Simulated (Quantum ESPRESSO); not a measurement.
# Magnetic state of KCo2Se2 from several starts, part 2 of 2

A self-consistent run ends on one state, which hangs on the start. Several orders of KCo2Se2 are started in Quantum ESPRESSO and their energies compared.

Quantum ESPRESSO 7.5; LDA with U = 3.5 eV on Co d (ortho-atomic projectors); plane waves with GBRV 1.5 LDA potentials, no spin-orbit coupling.

So far, absolute magnetization (μB): step 2 (run 1, typed as ferro ++) 4.69.

### Step 3. Run 2 (antiferro +−)

pw.in

```
&CONTROL
  calculation = 'scf'
  prefix = 'pwscf'
  outdir = './tmp'
  pseudo_dir = './pseudo'
  disk_io = 'nowf'
/
&SYSTEM
  ibrav = 0
  celldm(1) = 8
  nat = 5
  ntyp = 4
  ecutwfc = 40
  ecutrho = 280
  nbnd = 37
  occupations = 'smearing'
  smearing = 'fd'
  degauss = 0.00734986
  nspin = 2
  starting_magnetization(1) = 0
  starting_magnetization(2) = 0.1765
  starting_magnetization(3) = -0.1765
  starting_magnetization(4) = 0
/
&ELECTRONS
  conv_thr = 1d-08
  electron_maxstep = 150
  mixing_beta = 0.3
/
ATOMIC_SPECIES
K      39.0983 k_lda_v1.4.uspp.F.UPF
Co1    58.9332 co_lda_v1.2.uspp.F.UPF
Co2    58.9332 co_lda_v1.2.uspp.F.UPF
Se     78.9710 se_lda_v1.uspp.F.UPF
CELL_PARAMETERS alat
  -0.4603387012534    0.4603387012534    1.5756229346634
   0.4603387012534   -0.4603387012534    1.5756229346634
   0.4603387012534    0.4603387012534   -1.5756229346634
ATOMIC_POSITIONS crystal
K       0.0000000000    0.0000000000    0.0000000000
Co1     0.2500000000    0.7500000000    0.5000000000
Co2     0.7500000000    0.2500000000    0.5000000000
Se      0.3490740000    0.3490740000    0.0000000000
Se      0.6509260000    0.6509260000    0.0000000000
K_POINTS automatic
8 8 8 0 0 0
HUBBARD {ortho-atomic}
U Co1-3d 3.5000
U Co2-3d 3.5000
```

Started as:

```console
OMP_NUM_THREADS=1 mpirun -n 4 pw.x -nk 4 -in pw.in > pw.out
```

Log:

```text
[banner, memory and clock lines left out]
Program PWSCF v.7.5 starts

     Message from routine setup:
     using ibrav=0 with symmetry is DISCOURAGED, use correct ibrav instead

     bravais-lattice index     =            0
     lattice parameter (alat)  =       8.0000  a.u.
     unit-cell volume          =     683.8128 (a.u.)^3
     number of atoms/cell      =            5
     number of atomic types    =            4
     number of electrons       =        55.00
     number of Kohn-Sham states=           37
     kinetic-energy cutoff     =      40.0000  Ry
     charge density cutoff     =     280.0000  Ry
     scf convergence threshold =      1.0E-08
     mixing beta               =       0.3000
     number of iterations used =            8  plain     mixing
     Exchange-correlation= SLA  PZ   NOGX NOGC
                           (   1   1   0   0   0   0   0)
     Hubbard projectors: ortho-atomic
     Hubbard parameters of DFT+U (Dudarev formulation) in eV:
     U(Co1-3d) =  3.5000
     U(Co2-3d) =  3.5000

     Internal variables: lda_plus_u =T, lda_plus_u_kind = 0

     Internal variables: orbital_resolved =F, hub_pot_fix =F, apply_U = F

     celldm(1)=   8.000000  celldm(2)=   0.000000  celldm(3)=   0.000000
     celldm(4)=   0.000000  celldm(5)=   0.000000  celldm(6)=   0.000000

     crystal axes: (cart. coord. in units of alat)
               a(1) = (  -0.460339   0.460339   1.575623 )
               a(2) = (   0.460339  -0.460339   1.575623 )
               a(3) = (   0.460339   0.460339  -1.575623 )

     reciprocal axes: (cart. coord. in units 2 pi/alat)
               b(1) = (  0.000000  1.086157  0.317335 )
               b(2) = (  1.086157  0.000000  0.317335 )
               b(3) = (  1.086157  1.086157  0.000000 )

     PseudoPot. # 1 for K  read from file:
     k_lda_v1.4.uspp.F.UPF
     Pseudo is Ultrasoft + core correction, Zval =  9.0

     PseudoPot. # 2 for Co read from file:
     co_lda_v1.2.uspp.F.UPF
     Pseudo is Ultrasoft + core correction, Zval = 17.0

     PseudoPot. # 3 for Co read from file:
     co_lda_v1.2.uspp.F.UPF
     Pseudo is Ultrasoft + core correction, Zval = 17.0

     PseudoPot. # 4 for Se read from file:
     se_lda_v1.uspp.F.UPF
     Pseudo is Ultrasoft + core correction, Zval =  6.0

     atomic species   valence    mass     pseudopotential
     K                 9.00    39.09830     K ( 1.00)
     Co1              17.00    58.93320     Co( 1.00)
     Co2              17.00    58.93320     Co( 1.00)
     Se                6.00    78.97100     Se( 1.00)

     Starting magnetic structure
     atomic species   magnetization
     K               0.000
     Co1             0.176
     Co2            -0.176
     Se              0.000

      8 Sym. Ops. (no inversion) found

   Cartesian axes

     site n.     atom                  positions (alat units)
         1        K      tau(   1) = (   0.0000000   0.0000000   0.0000000  )
         2        Co1    tau(   2) = (   0.4603387  -0.0000000   0.7878115  )
         3        Co2    tau(   3) = (  -0.0000000   0.4603387   0.7878115  )
         4        Se     tau(   4) = (   0.0000000   0.0000000   1.1000180  )
         5        Se     tau(   5) = (   0.0000000   0.0000000   2.0512279  )

     number of k points=    59  Fermi-Dirac smearing, width (Ry)=  0.0073
                       cart. coord. in units 2pi/alat
        k(    1) = (   0.0000000   0.0000000   0.0000000), wk =   0.0019531
        k(    2) = (   0.1357696   0.1357696   0.0000000), wk =   0.0078125
        k(    3) = (   0.2715392   0.2715392   0.0000000), wk =   0.0078125
        k(    4) = (   0.4073088   0.4073088   0.0000000), wk =   0.0078125
        k(    5) = (  -0.5430784  -0.5430784   0.0000000), wk =   0.0039062
        [... 54 further k-points ...]

     Dense  grid:    54131 G-vectors     FFT dimensions: (  75,  75,  75)

     Smooth grid:    23407 G-vectors     FFT dimensions: (  60,  60,  60)

     Check: negative core charge=   -0.000015
     Generating pointlists ...
     new r_m :   0.3326 (alat units)  2.6606 (a.u.) for type    1
     new r_m :   0.2294 (alat units)  1.8355 (a.u.) for type    2
     new r_m :   0.2294 (alat units)  1.8355 (a.u.) for type    3
     new r_m :   0.2294 (alat units)  1.8355 (a.u.) for type    4

     Initial potential from superposition of free atoms

     starting charge      52.4971, renormalised to      55.0000

     STARTING HUBBARD OCCUPATIONS:

     =================== HUBBARD OCCUPATIONS ===================
     ------------------------ ATOM    2 ------------------------
     Tr[ns(  2)] (up, down, total) =   5.00000  2.00000  7.00000
     Atomic magnetic moment for atom   2 =   3.00000
     [... lines left out ...]
     ------------------------ ATOM    3 ------------------------
     Tr[ns(  3)] (up, down, total) =   2.00000  5.00000  7.00000
     Atomic magnetic moment for atom   3 =  -3.00000
     [... lines left out ...]
     Number of occupied Hubbard levels =   14.0000

     Atomic wfc used for Hubbard projectors are orthogonalized

     Starting wfcs are   42 randomized atomic wfcs

     Self-consistent Calculation

     iteration #  1     ecut=    40.00 Ry     beta= 0.30
     Davidson diagonalization with overlap
     ethr =  1.00E-02,  avg # of iterations =  5.3

     =================== HUBBARD OCCUPATIONS ===================
     ------------------------ ATOM    2 ------------------------
     Tr[ns(  2)] (up, down, total) =   3.70766  0.88085  4.58851
     Atomic magnetic moment for atom   2 =   2.82681
     [... lines left out ...]
     ------------------------ ATOM    3 ------------------------
     Tr[ns(  3)] (up, down, total) =   0.88388  3.70622  4.59010
     Atomic magnetic moment for atom   3 =  -2.82233
     [... lines left out ...]
     Number of occupied Hubbard levels =    9.1786

     total energy              =    -731.43307151 Ry
     estimated scf accuracy    <      23.67991186 Ry

     total magnetization       =     0.01 Bohr mag/cell
     absolute magnetization    =     5.91 Bohr mag/cell

     iteration #  2     ecut=    40.00 Ry     beta= 0.30
     Davidson diagonalization with overlap
     ethr =  1.00E-02,  avg # of iterations =  3.6

     total energy              =    -737.79967715 Ry
     estimated scf accuracy    <      30.28168813 Ry

     total magnetization       =    -0.00 Bohr mag/cell
     absolute magnetization    =     0.37 Bohr mag/cell

     [... further iterations left out ...]

     iteration # 20     ecut=    40.00 Ry     beta= 0.30
     Davidson diagonalization with overlap
     ethr =  8.41E-11,  avg # of iterations =  2.3

     total energy              =    -739.84794413 Ry
     estimated scf accuracy    <       0.00000001 Ry

     total magnetization       =    -0.00 Bohr mag/cell
     absolute magnetization    =     4.04 Bohr mag/cell

     iteration # 21     ecut=    40.00 Ry     beta= 0.30
     Davidson diagonalization with overlap
     ethr =  2.45E-11,  avg # of iterations =  4.0

     Magnetic moment per site  (integrated on atomic sphere of radius R)
     atom   1 (R=0.333)  charge=  8.0486  magn= -0.0000
     atom   2 (R=0.229)  charge= 15.3238  magn=  1.8546
     atom   3 (R=0.229)  charge= 15.3238  magn= -1.8547
     atom   4 (R=0.229)  charge=  3.4109  magn= -0.0000
     atom   5 (R=0.229)  charge=  3.4109  magn= -0.0000

     End of self-consistent calculation

     =================== HUBBARD OCCUPATIONS ===================
     ------------------------ ATOM    2 ------------------------
     Tr[ns(  2)] (up, down, total) =   4.81244  2.92051  7.73294
     Atomic magnetic moment for atom   2 =   1.89193
     [... lines left out ...]
     ------------------------ ATOM    3 ------------------------
     Tr[ns(  3)] (up, down, total) =   2.92044  4.81247  7.73292
     Atomic magnetic moment for atom   3 =  -1.89203
     [... lines left out ...]
     Number of occupied Hubbard levels =   15.4659

     Number of k-points >= 100: set verbosity='high' to print the bands.

     the Fermi energy is     9.0745 ev

!    total energy              =    -739.84794413 Ry
     estimated scf accuracy    <          2.8E-09 Ry
     smearing contrib. (-TS)   =      -0.00537766 Ry
     internal energy E=F+TS    =    -739.84256647 Ry

     The total energy is F=E-TS. E is the sum of the following terms:
     one-electron contribution =    -659.85457365 Ry
     hartree contribution      =     350.79280571 Ry
     xc contribution           =    -132.44457112 Ry
     ewald contribution        =    -298.57658424 Ry
     Hubbard energy            =       0.24035682 Ry

     total magnetization       =    -0.00 Bohr mag/cell
     absolute magnetization    =     4.04 Bohr mag/cell

     convergence has been achieved in  21 iterations
```

The job ended after 4 min (4 MPI ranks of Intel Xeon Platinum 8559C (Emerald Rapids), shared host; peak memory 0.91 GiB; 16 min of CPU time).

Spin moment in the atom's sphere by atom:

| atom | spin moment in the atom's sphere (μB) |
| --- | --- |
| K1 | 0.00 |
| Co2 | 1.85 |
| Co3 | -1.85 |
| Se4 | 0.00 |
| Se5 | 0.00 |

Numbers from this step:

| Item | Value |
| --- | --- |
| smearing term TS | 0.07317 eV |
| magnetization | 0 μB |
| absolute magnetization | 4.039 μB |
| final state | antiferromagnetic |

### Step 4. Run 3 (no spin polarisation)

pw.in

```
&CONTROL
  calculation = 'scf'
  prefix = 'pwscf'
  outdir = './tmp'
  pseudo_dir = './pseudo'
  disk_io = 'nowf'
/
&SYSTEM
  ibrav = 0
  celldm(1) = 8
  nat = 5
  ntyp = 3
  ecutwfc = 40
  ecutrho = 280
  nbnd = 37
  occupations = 'smearing'
  smearing = 'fd'
  degauss = 0.00734986
/
&ELECTRONS
  conv_thr = 1d-08
  electron_maxstep = 150
  mixing_beta = 0.3
/
ATOMIC_SPECIES
K      39.0983 k_lda_v1.4.uspp.F.UPF
Co     58.9332 co_lda_v1.2.uspp.F.UPF
Se     78.9710 se_lda_v1.uspp.F.UPF
CELL_PARAMETERS alat
  -0.4603387012534    0.4603387012534    1.5756229346634
   0.4603387012534   -0.4603387012534    1.5756229346634
   0.4603387012534    0.4603387012534   -1.5756229346634
ATOMIC_POSITIONS crystal
K       0.0000000000    0.0000000000    0.0000000000
Co      0.2500000000    0.7500000000    0.5000000000
Co      0.7500000000    0.2500000000    0.5000000000
Se      0.3490740000    0.3490740000    0.0000000000
Se      0.6509260000    0.6509260000    0.0000000000
K_POINTS automatic
8 8 8 0 0 0
HUBBARD {ortho-atomic}
U Co-3d 3.5000
```

Log:

```text
     [... lines left out ...]
Program PWSCF v.7.5 starts
     [... lines left out ...]
     number of atoms/cell      =            5
     [... lines left out ...]
     number of electrons       =        55.00
     number of Kohn-Sham states=           37
     kinetic-energy cutoff     =      40.0000  Ry
     charge density cutoff     =     280.0000  Ry
     scf convergence threshold =      1.0E-08
     [... lines left out ...]
     16 Sym. Ops., with inversion, found
     [... lines left out ...]
     number of k points=    59  Fermi-Dirac smearing, width (Ry)=  0.0073
     [... lines left out ...]
     iteration # 19     ecut=    40.00 Ry     beta= 0.30
     [... lines left out ...]
     Tr[ns(  2)] =   7.93826
     [... lines left out ...]
     Tr[ns(  3)] =   7.93826
     [... lines left out ...]
     the Fermi energy is     8.6719 ev
!    total energy              =    -739.77658439 Ry
     estimated scf accuracy    <          2.9E-09 Ry
     smearing contrib. (-TS)   =      -0.01622471 Ry
     [... lines left out ...]
     convergence has been achieved in  19 iterations
```

The job ended after 1.7 min (4 MPI ranks; peak memory 0.68 GiB; 6.8 min of CPU time).

Read from the output:

```yaml
smearing_term_ts: 0.2207 eV
final_state: non-magnetic (no spin polarisation)
```

### Step 5. An input with a fault

As a test, an input with a fault in it is run.

pw.in: that of step 4 with these lines changed.

```diff
@@ -9,8 +9,8 @@
   ibrav = 0
-  celldm(1) = 8
   nat = 5
   ntyp = 3
+  encut = 500
   ecutwfc = 40
   ecutrho = 280
-  nbnd = 37
+  nbnd = 40
   occupations = 'smearing'
@@ -18,2 +18,6 @@
   degauss = 0.00734986
+  nspin = 2
+  starting_magnetization(1) = 0
+  starting_magnetization(2) = 0.1765
+  starting_magnetization(3) = 0
 /
@@ -21,3 +25,3 @@
   conv_thr = 1d-08
-  electron_maxstep = 150
+  electron_maxstep = 50
   mixing_beta = 0.3
@@ -28,6 +32,6 @@
 Se     78.9710 se_lda_v1.uspp.F.UPF
-CELL_PARAMETERS alat
-  -0.4603387012534    0.4603387012534    1.5756229346634
-   0.4603387012534   -0.4603387012534    1.5756229346634
-   0.4603387012534    0.4603387012534   -1.5756229346634
+CELL_PARAMETERS angstrom
+  -1.9488060000    1.9488060000    6.6702700000
+   1.9488060000   -1.9488060000    6.6702700000
+   1.9488060000    1.9488060000   -6.6702700000
 ATOMIC_POSITIONS crystal
```

Log:

```text
     [... lines left out ...]
Program PWSCF v.7.5 starts
     Error in routine  read_namelists (1):
      bad line in namelist &system: "  encut = 500" (error could be in the previous line)
 %%%%%%%%%%%%%%%%%%%%%%%%%%%%%%%%%%%%%%%%%%%%%%%%%%%%%%%%%%%%%%%%%%%%%%%%%%%%%%
     stopping ...
```

Wall time 0.73 s (4 MPI ranks); peak memory 0.05 GiB.

The program refused the input before any cycle.

The program's message: “read_namelists (1): bad line in namelist &system: " encut = 500" (error could be in the previous line)”

The fault put into the input: a keyword of another program.

### Step 6. Energies of the orders

An order is kept where moments of 0.15 μB or more survive with the typed signs; meshes match where a doubled cell samples the same k points as the first cell.

Orders:

| start | final state | typed order kept | energy over the lowest (meV a seeded atom) | largest site moment (μB) | net moment (μB a cell of the first run) | mesh matched | CPU time (s) |
| --- | --- | --- | --- | --- | --- | --- | --- |
| ferro ++ | ferromagnetic | yes | 70.22 | 1.988 | 4.598 | yes | 960.3 |
| antiferro +- | antiferromagnetic | yes | 0 | 1.855 | 0 | yes | 949.6 |
| no spin polarisation | non-magnetic | - | 485.4 | 0 | 0 | yes | 411 |

### Step 7. Fillings of the first corrected shells

| start | type | spin | occupation numbers |
| --- | --- | --- | --- |
| ferro ++ | Co | up | 0.962 0.962 0.972 0.977 0.980 |
| ferro ++ | Co | down | 0.421 0.496 0.496 0.588 0.875 |
| ferro ++ | Co | up | 0.962 0.962 0.972 0.977 0.980 |
| ferro ++ | Co | down | 0.421 0.496 0.496 0.588 0.875 |
| antiferro +- | Co1 | up | 0.957 0.961 0.961 0.961 0.972 |
| antiferro +- | Co1 | down | 0.182 0.431 0.431 0.934 0.944 |
| antiferro +- | Co2 | up | 0.182 0.431 0.431 0.934 0.944 |
| antiferro +- | Co2 | down | 0.957 0.961 0.961 0.961 0.972 |

### Step 8. What came out

```yaml
moments_largest_by_run: 1.99, 1.85, 0 μB
spread_of_the_energies_of_the_runs_with_moments: 70.2 meV a seeded atom
```

What this shows: Under a U these runs seem to end in unlike orbital states: the fillings of their corrected shells differ, or their energies lie too far apart for exchange alone. The differences are then no exchange energies, and the ranking says little of the magnetic order. Seeding all runs from one set of occupation matrices is the usual remedy. Energies are free energies at an electronic temperature of 1160 K, which lowers moments and differences where the moments are itinerant. Degenerate orbitals of a corrected shell are partly filled. Whether a state of lower symmetry lies under this one was not tested; under a U it often does.

[Logs and program files are shortened in this print: banners, set-up blocks, solver, clock and traceback lines can be left out without a mark of their own.]

[Logs are printed without paths, hosts, clocks, repeated set-up lines and the standing remarks that a program may print on its own settings, such as how far it seeks lower states.]

[Hosts, paths, dates, database ids (printed as entryN), source tags and the programs' standing remarks are cut or masked in the printed files.]

[Where a cell is said to come from a database of computed structures, the database is the Materials Project.]
